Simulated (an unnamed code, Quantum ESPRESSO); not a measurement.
# Tellurium (P3_121): zone-centre phonons

Aim: the zone-centre modes of Tellurium (P3_121).

Method: DFT LDA, scalar-relativistic, plane waves, GBRV ultrasoft pseudopotentials, in Quantum ESPRESSO 7.5.

Experimental background.

For Te, hexagonal (trigonal) (bulk reference, 300 K), “Influence of Deposition Method on the Structural and Optical Properties of Ge2Sb2Te5” (2021, pmc:8269865) gives, by Raman, 633 nm: Raman mode (A1 mode) 120 cm⁻¹ [bulk reference sample; assignment from literature].

This is a report of a sequence of runs, with most program output left out.

The database entry behind the starting cell differs from later determinations by our own check (inner coordinate of an old entry), so it need not match the best structure at ambient conditions.

**1. Starting point**

Symmetry: P3_121, No. 152, trigonal system. The conventional cell has a = 4.454 Å, b = 4.454 Å, c = 5.924 Å, α = 90.00°, β = 90.00°, γ = 120.00°. Nearest to Te lie 2 Te at 2.86 Å.

Structure file:

```cif
data_structure
_symmetry_space_group_name_H-M 'P3_121'
_symmetry_Int_Tables_number 152
_cell_length_a 4.4540
_cell_length_b 4.4540
_cell_length_c 5.9240
_cell_angle_alpha 90.000
_cell_angle_beta 90.000
_cell_angle_gamma 120.000
_cell_volume 101.78
loop_
_atom_site_label
_atom_site_type_symbol
_atom_site_symmetry_multiplicity
_atom_site_Wyckoff_symbol
_atom_site_fract_x
_atom_site_fract_y
_atom_site_fract_z
_atom_site_occupancy
Te1 Te 3 a 0.26900 0.00000 0.33333 1
```

**2. A probe with smearing**

A cheap run with smearing and empty bands tells whether the crystal has a gap, which decides between fixed occupations and smearing later on.

probe.in

```
 &control
    calculation='scf',
    prefix='x',
    outdir='./tmp',
    pseudo_dir='./pseudo',
    tprnfor=.true.,
    tstress=.true.,
    verbosity='high',
 /
 &system
    ibrav=4,
    celldm(1)=8.41684016,
    celldm(3)=1.33004041,
    nat=3,
    ntyp=1,
    ecutwfc=40.0,
    ecutrho=240.0,
    occupations='smearing',
    smearing='gaussian',
    degauss=0.01,
 /
 &electrons
    conv_thr=1.0d-07,
    mixing_beta=0.7,
    electron_maxstep=100,
 /
ATOMIC_SPECIES
 Te    127.6000  Te.upf
ATOMIC_POSITIONS crystal
 Te     0.269000000   0.000000000   0.333333330
 Te     0.000000000   0.269000000   0.666666670
 Te     0.731000000   0.731000000   0.000000000
K_POINTS automatic
 6 6 4 0 0 0
```

Command:

```sh
OMP_NUM_THREADS=1 mpirun -n 8 pw.x -nk 8 -in probe.in > probe.out
```

8 MPI ranks of AMD EPYC 7R43, shared host.

This step gave:

- volume per atom: 33.93 Å³
- pressure: -1.888 GPa
- gap on the k-mesh: 0.1315 eV

A gap of 0.13 eV on this mesh is too small to trust, so smearing is kept; the start stands at -1.9 GPa.

**3. Relaxing the cell and atoms**

The relaxation runs at a cutoff a fifth above that of the response, since stress converges more slowly with the basis than frequencies do. Forces and stress are brought to rest with tight thresholds.

relax.in

```
 &control
    calculation='vc-relax',
    prefix='x',
    outdir='./tmp',
    pseudo_dir='./pseudo',
    tprnfor=.true.,
    tstress=.true.,
    forc_conv_thr=2.0d-05,
    etot_conv_thr=1.0d-07,
    nstep=40,
 /
 &system
    ibrav=4,
    celldm(1)=8.41684016,
    celldm(3)=1.33004041,
    nat=3,
    ntyp=1,
    ecutwfc=48,
    ecutrho=288.0,
    occupations='smearing',
    smearing='gaussian',
    degauss=0.002,
 /
 &electrons
    conv_thr=1.0d-11,
    mixing_beta=0.7,
    electron_maxstep=100,
 /
 &ions
 /
 &cell
    press_conv_thr=0.2,
 /
ATOMIC_SPECIES
 Te    127.6000  Te.upf
ATOMIC_POSITIONS crystal
 Te     0.269000000   0.000000000   0.333333330
 Te     0.000000000   0.269000000   0.666666670
 Te     0.731000000   0.731000000   0.000000000
K_POINTS automatic
 9 9 6 0 0 0
```

Command:

```sh
OMP_NUM_THREADS=1 mpirun -n 8 pw.x -nk 8 -in relax.in > relax.out
```

Hardware: 8 MPI ranks.

Relaxation path:

| step | energy less that of the first step (eV) | largest force (eV/Å) | volume (Å³) |
| --- | --- | --- | --- |
| 1 | 0.0000 | 0.1614 | 101.78 |
| 2 | -0.0124 | 0.1939 | 100.79 |
| 3 | -0.0281 | 0.2279 | 99.36 |
| 4 | -0.0460 | 0.2549 | 97.34 |
| 5 | -0.0616 | 0.2515 | 94.50 |
| 6 | -0.0684 | 0.2048 | 93.50 |
| 7 | -0.0782 | 0.1060 | 92.85 |
| 8 | -0.0842 | 0.0106 | 93.00 |
| 9 | -0.0849 | 0.0161 | 93.23 |
| 10 | -0.0851 | 0.0206 | 93.30 |
| 11 | -0.0853 | 0.0227 | 93.34 |
| 12 | -0.0856 | 0.0218 | 93.34 |
| 13 | -0.0860 | 0.0114 | 93.27 |
| 14 | -0.0860 | 0.0036 | 93.20 |
| 15 | -0.0860 | 0.0000 | 93.14 |
| 16 | -0.0860 | 0.0000 | 93.13 |
| 17 | -0.0859 | 0.0000 | 93.13 |

| conventional cell, symmetrised | before | after | change |
| --- | --- | --- | --- |
| a (Å) | 4.454 | 4.263 | -4.3 % |
| b (Å) | 4.454 | 4.263 | -4.3 % |
| c (Å) | 5.924 | 5.917 | -0.1 % |
| volume (Å³/atom) | 33.93 | 31.04 | -8.5 % |

The atoms that moved most (Å, as changes of fractional coordinates times the final cell):

| atom | dx | dy | dz | length |
| --- | --- | --- | --- | --- |
| Te3 | -0.050 | -0.086 | 0.000 | 0.099 |
| Te1 | 0.099 | 0.000 | 0.000 | 0.099 |
| Te2 | -0.050 | 0.086 | 0.000 | 0.099 |

The relaxed structure:

```
Te
1.0
     4.26307    0.00000    0.00000
    -2.13153    3.69192    0.00000
     0.00000    0.00000    5.91746
Te
3
Cartesian
  1.2463 0.0000 1.9725
  -0.6231 1.0793 3.9450
  1.5084 2.6126 0.0000
```

The last row of the table of steps is pw.x's closing run on a basis chosen anew for the final cell, so its energy can jump.

This step gave:

- volume per atom: 31.04 Å³
- pressure: 0 GPa
- gap on the k-mesh: 0 eV

The volume changes by -8.5 % from the cell with which this run began.

**4. Ground state**

Perturbation theory inherits every error of the wavefunctions, so the threshold is set near the limit of the arithmetic. Smearing stays on, as the first look found no gap above 0.3 eV.

scf.in

```
 &control
    calculation='scf',
    prefix='x',
    outdir='./tmp',
    pseudo_dir='./pseudo',
    tprnfor=.true.,
    tstress=.true.,
 /
 &system
    ibrav=4,
    celldm(1)=8.05602961,
    celldm(3)=1.38807575,
    nat=3,
    ntyp=1,
    ecutwfc=40.0,
    ecutrho=240.0,
    occupations='smearing',
    smearing='gaussian',
    degauss=0.002,
 /
 &electrons
    conv_thr=1.0d-12,
    mixing_beta=0.7,
    electron_maxstep=100,
 /
ATOMIC_SPECIES
 Te    127.6000  Te.upf
ATOMIC_POSITIONS crystal
 Te     0.292336488   0.000000000   0.333333333
 Te     0.000000000   0.292336488   0.666666667
 Te     0.707663512   0.707663512   0.000000000
K_POINTS automatic
 10 10 6 0 0 0
```

Command:

```sh
OMP_NUM_THREADS=1 mpirun -n 8 pw.x -nk 8 -in scf.in > scf.out
```

Hardware: 8 MPI ranks.

Numbers from this step:

```yaml
pressure: -0.004667 GPa
gap_on_the_k_mesh: 0.1736 eV
```

The cell stands at -0.0047 GPa, close enough for phonons.

**5. Zone-centre response**

At q = 0 one unit cell holds all displacements; symmetry groups them into irreducible representations that are solved one by one. With smeared occupations no response to a homogeneous field can be asked.

ph.in

```
phonons
 &inputph
    prefix='x',
    outdir='./tmp',
    fildyn='g.dyn',
    tr2_ph=1.0d-18,
    alpha_mix(1)=0.4,
    nmix_ph=8,
 /
0.000000000000 0.000000000000 0.000000000000
```

Command:

```sh
OMP_NUM_THREADS=1 mpirun -n 8 ph.x -nk 8 -in ph.in > ph.out
```

Read from the output:

* largest acoustic frequency at the zone centre before the sum rule: -6.07 cm⁻¹
* highest optical zone-centre mode (no LO-TO term): 125.1 cm⁻¹
* lowest optical zone-centre mode: 78.96 cm⁻¹

The acoustic modes at Γ come out as far as 6.1 cm⁻¹ from zero, where they should vanish, a small numerical error.

**6. Zone-centre analysis**

A rigid shift of the crystal must cost nothing, but grids and finite bases break this; the acoustic sum rule is imposed before the matrix is diagonalised again.

dynmat.in

```
 &input
    fildyn='g.dyn',
    asr='crystal',
    fileig='dynmat.eig',
 /
```

Command:

```sh
dynmat.x -in dynmat.in > dynmat.out
```

Unit eigenvectors of the mass-weighted matrix after the sum rule; no LO-TO term. Modes at Γ:

| mode | frequency (cm⁻¹) | symmetry |
| --- | --- | --- |
| 1 | 0.0 | acoustic |
| 2 | 0.0 | acoustic |
| 3 | 0.0 | acoustic |
| 4 | 79.0 | E |
| 5 | 79.0 | E |
| 6 | 89.5 | A2 |
| 7 | 94.0 | A1 |
| 8 | 125.1 | E |
| 9 | 125.1 | E |

Displacements in mode 5 (79.0 cm⁻¹), the largest set to 1:
```
Te1  1.00  0.00  0.00
Te2 -0.50 -0.87 -0.21
Te3 -0.50  0.87  0.21
```

Displacements in mode 6 (89.5 cm⁻¹), the largest set to 1:
```
Te1  0.00  1.00  0.00
Te2 -0.87 -0.50  0.00
Te3  0.87 -0.50  0.00
```

The rule moves no optical mode by more than 0.1 cm⁻¹.

**7. Sum rules set otherwise: a sum rule for molecules or wires on a crystal**

This rule also removes rotations, which suits molecules and not a crystal; it is tried to see the harm.

dynmat.in

```
 &input
    fildyn='g.dyn',
    asr='zero-dim',
    fileig='dynmat.eig',
 /
```

Command:

```sh
dynmat.x -in dynmat.in > dynmat.out
```

The program raised no error, yet the settings are not those of a careful run.

The fault: a sum rule for molecules or wires on a crystal; 3 optical modes are projected out to zero frequency, as if they were rotations.

For a crystal the rule has to be 'simple' or 'crystal'.

Zone-centre frequencies as printed; negative means imaginary. Modes:

| mode | frequency (cm⁻¹) |
| --- | --- |
| 1 | 0 |
| 2 | 0 |
| 3 | 0 |
| 4 | 0 |
| 5 | 0 |
| 6 | 0 |
| 7 | 84.66 |
| 8 | 111.3 |
| 9 | 117.5 |

**8. The same in the unnamed code**

The same cell goes through another code, with its own cutoff. The potentials differ. Its k mesh is centred on Γ.

This step: DFT LDA, scalar-relativistic, plane waves, PseudoDojo norm-conserving pseudopotentials (unnamed code).

input.yaml

```yaml
crystal:
  lattice:
    - [4.2630672776, 0.0, 0.0]
    - [-2.1315336377, 3.6919245611, 0.0]
    - [0.0, 0.0, 5.9174602988]
  atoms:
    - { symbol: Te, position: [0.292336488, 0.0, 0.3333333333] }
    - { symbol: Te, position: [0.0, 0.292336488, 0.6666666667] }
    - { symbol: Te, position: [0.707663512, 0.707663512, 0.0] }
kpoints:
  mp_grid: { grid: [10, 10, 6] }
hamiltonian:
  xc: lda
  pseudopotentials: { kind: nc, accuracy: standard }
scf:
  occupations: { method: gaussian, width: 0.02721 }
output:
  eigenvalues: true
phonons:
  method: dfpt
```

Command:

```sh
dft run input.yaml --threads 8 --pin off --max-ram 16384MiB --backend cpu --events-out ev --progress --plain --runs-dir out
```

The job ended after 81 s (8 threads; peak memory 5.6 GiB; 10 min of CPU time).

Read from the output:

```
gap on the k-mesh                                : 0.1911 eV
sum-rule residual before enforcement             : 1.85e-4 eV/Å²
highest optical zone-centre mode (no LO-TO term) : 121.7 cm⁻¹
lowest optical zone-centre mode                  : 75.91 cm⁻¹
```

**9. The two compared: QE GBRV and the unnamed code, PseudoDojo**

Numbers from this step:

- root-mean-square difference: 3.63 cm⁻¹
- largest difference: 5.49 cm⁻¹

Frequencies side by side, by row:

| q (reciprocal lattice) | mode | QE GBRV (cm⁻¹) | unnamed code, PseudoDojo (cm⁻¹) |
| --- | --- | --- | --- |
| 0 0 0 | 1 | 0 | 0 |
| 0 0 0 | 2 | 0 | 0 |
| 0 0 0 | 3 | 0 | 0 |
| 0 0 0 | 4 | 78.96 | 75.91 |
| 0 0 0 | 5 | 78.96 | 75.91 |
| 0 0 0 | 6 | 89.53 | 86.99 |
| 0 0 0 | 7 | 93.96 | 88.47 |
| 0 0 0 | 8 | 125.1 | 121.7 |
| 0 0 0 | 9 | 125.1 | 121.7 |

At the zone centre the largest difference (acoustic modes at Γ apart) is 4 % of the highest mode.

**10. A second program**

The same cell goes through another code, with its own cutoff. It uses its own PAW datasets, so the potentials differ. Its k mesh is centred on Γ.

This step: DFT LDA, scalar-relativistic, plane waves, PAW (unnamed code).

Edit input.yaml of step 8 so:

```diff
@@ -13,3 +13,2 @@
   xc: lda
-  pseudopotentials: { kind: nc, accuracy: standard }
 scf:
```

The job ended after 23 s (8 threads; peak memory 1.7 GiB).

Numbers from this step:

```yaml
gap_on_the_k_mesh: 0.1927 eV
sum_rule_residual_before_enforcement: 5.09e-5 eV/Å²
highest_optical_zone_centre_mode_no_lo_to_term: 121.4 cm⁻¹
lowest_optical_zone_centre_mode: 76.26 cm⁻¹
```

**11. The two compared: QE GBRV and the unnamed code, PAW**

Numbers from this step:

| Quantity | Value |
| --- | --- |
| root-mean-square difference | 3.6 cm⁻¹ |
| largest difference | 5.62 cm⁻¹ |

Frequencies side by side, by row:

| q (reciprocal lattice) | mode | QE GBRV (cm⁻¹) | unnamed code, PAW (cm⁻¹) |
| --- | --- | --- | --- |
| 0 0 0 | 1 | 0 | 0 |
| 0 0 0 | 2 | 0 | 0 |
| 0 0 0 | 3 | 0 | 0 |
| 0 0 0 | 4 | 78.96 | 76.26 |
| 0 0 0 | 5 | 78.96 | 76.26 |
| 0 0 0 | 6 | 89.53 | 87.54 |
| 0 0 0 | 7 | 93.96 | 88.34 |
| 0 0 0 | 8 | 125.1 | 121.4 |
| 0 0 0 | 9 | 125.1 | 121.4 |

At the zone centre the largest difference (acoustic modes at Γ apart) is 4 % of the highest mode.

**12. Outcome**

- space group after relaxation: P3_121
- volume per atom: 31.0 Å³
- gap on the k-mesh: 0.174 eV
- highest optical zone-centre mode (no LO-TO term): 125.1 cm⁻¹
- lowest optical zone-centre mode: 79.0 cm⁻¹
- imaginary optical modes at the zone centre (no q mesh in this session): none
- largest difference from the unnamed code, PseudoDojo: 5.49 cm⁻¹

What this shows: At the LDA level the optical modes of Tellurium (P3_121) at the zone centre run from 79 to 125 cm⁻¹. Of the 6 optical modes, 4 are both infrared and Raman active, 1 is infrared active alone and 1 is Raman active alone. QE GBRV and the unnamed code, PseudoDojo differ by 3.6 cm⁻¹ in the root mean square and by 5.5 cm⁻¹ at most, 4.4 % of the highest mode compared (acoustic modes at Γ left out); the two use different potentials, and the cell was not relaxed for the second set. QE GBRV and the unnamed code, PAW differ by 3.6 cm⁻¹ in the root mean square and by 5.6 cm⁻¹ at most, 4.5 % of the highest mode compared (acoustic modes at Γ left out); the two use different potentials, and the cell was not relaxed for the second set. These are harmonic frequencies at zero temperature: anharmonic shifts and linewidths and thermal expansion are left out. Spin-orbit coupling is left out, which can matter for the heavy elements here. The LDA runs differ in the fit of the correlation energy, Perdew-Zunger in some and Perdew-Wang in others.

Comparison with the measured values:

```
                  quantity  measured  LDA GBRV ultrasoft, Quantum ESPRESSO
Raman mode, A1 mode (cm⁻¹)       120                          94 (-21.7 %)
```

Measured values from pmc:8269865 (2021).

Verdict: The Raman mode is off by -21.7 %: a clear miss. The grades are ours: good and fair within 3 and 7 % for the Raman mode. 2 further measured lines are left out: they lack a usable label, or no computed mode of their label or degeneracy could be paired (by label, or within 15 % without labels). For Raman mode the calculation has a static lattice, without zero-point motion or thermal expansion (measured at up to 300 K).

[Host names and launcher messages were left out of these logs when they were recorded.]

[Logs are printed without paths, hosts, clocks, repeated set-up lines and the standing remarks that a program may print on its own settings, such as how far it seeks lower states.]

[Hosts, paths, dates, database ids (printed as entryN), source tags and the programs' standing remarks are cut or masked in the printed files.]
